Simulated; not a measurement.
## HfO2 (P4_2/nmc): energy less the reference against volume, fitted and tested on a withheld row

System: HfO2 (P4_2/nmc), 4 O and 2 Hf in the cell. From the study “HfO2 (P4_2/nmc): zone-centre modes under pressure”.

Method: DFT PBE, scalar-relativistic, plane waves, PAW; PAW set soft_1. Settings shared by all rows: cutoff 420 eV. Spin-orbit coupling is left out, which can matter for the heavy elements here. Only the zone centre was solved, so an instability at another wavevector cannot show here.

Each row is one cell with its response, relaxed at fixed volume as far as symmetry leaves anything free; energies are extrapolated to zero smearing, and E0 is that at rest; the axis is the Cartesian z axis of the cell; imaginary frequencies occur in the series; shape and atoms are relaxed in each cell where symmetry leaves them free.

The table, with one value held back:

```csv
volume (Å³/atom),energy less the reference (meV/atom)
10.263,76.36
10.491,?
10.719,24.94
10.947,10.56
11.175,2.53
11.289,0.63
11.403,0.00
11.631,2.30
11.859,8.65
12.087,18.58
```

Q: What energy less the reference should the row at volume = 10.491 Å³/atom hold? Fit a suitable law to the other rows.

**Law.** Energy against volume follows the Birch–Murnaghan form, which is a polynomial in the Eulerian strain: third order, a cubic in t = (V/11.289)^(−2/3) − 1. In symbols, E = c0 + c1 t + c2 t² + c3 t³, with energy less the reference in meV/atom.

**Fit.** Least squares on 9 rows gives c0 = 0.64725, c1 = 185.923, c2 = 13856.8 and c3 = 13922.2.

```
volume (Å³/atom)           t  computed     fit  computed − fit
          10.263    0.065583     76.36  76.369          -0.009
          10.719    0.035144     24.94  24.900           0.040
          10.947    0.020721     10.56  10.573          -0.013
          11.175   0.0067894      2.53   2.553          -0.023
          11.289           0      0.63   0.647          -0.017
          11.403  -0.0066761      0.00   0.019          -0.019
          11.631     -0.0197      2.30   2.256           0.044
          11.859   -0.032306      8.65   8.633           0.017
          12.087   -0.044513     18.58  18.600          -0.020
```

The slope vanishes at t = -0.006778, so the minimum lies at V = 11.289 × (1 + t)^(−3/2) = 11.4 Å³/atom. There B = V d²E/dV² = (4/9)(1 + t)² (d²E/dt²) / V = 167 GPa.

**Prediction.** At volume = 10.491 Å³/atom, t = 0.050088, so the law predicts 46.473 meV/atom. The computed value is 46.56 meV/atom, 0.087 above the prediction. The row lies between fitted rows, so this is an interpolation. The miss is 3.5 times the rms residual of the fit, 0.025.

Measured cost of this study's runs, whether or not they are used above (PBE, HfO2, 6 atoms, cutoff 420 eV), all on 8 threads of Arm Neoverse V2, shared host:

| run | k-mesh | runs | wall time |
| --- | --- | --- | --- |
| cell relaxation | 6×6×4 | 2 | 3.5 to 3.8 s each |
| cell relaxation | 8×8×4 | 10 | 7.5 to 12 s each |
| DFPT phonons and Raman tensors | 8×8×4 | 1 | 3.2 min |
| DFPT phonons | 8×8×4 | 9 | 57 to 72 s each |

[Logs are printed without paths, hosts, clocks, repeated set-up lines and the standing remarks that a program may print on its own settings, such as how far it seeks lower states.]

[Hosts, paths, dates, database ids (printed as entryN), source tags and the programs' standing remarks are cut or masked in the printed files.]
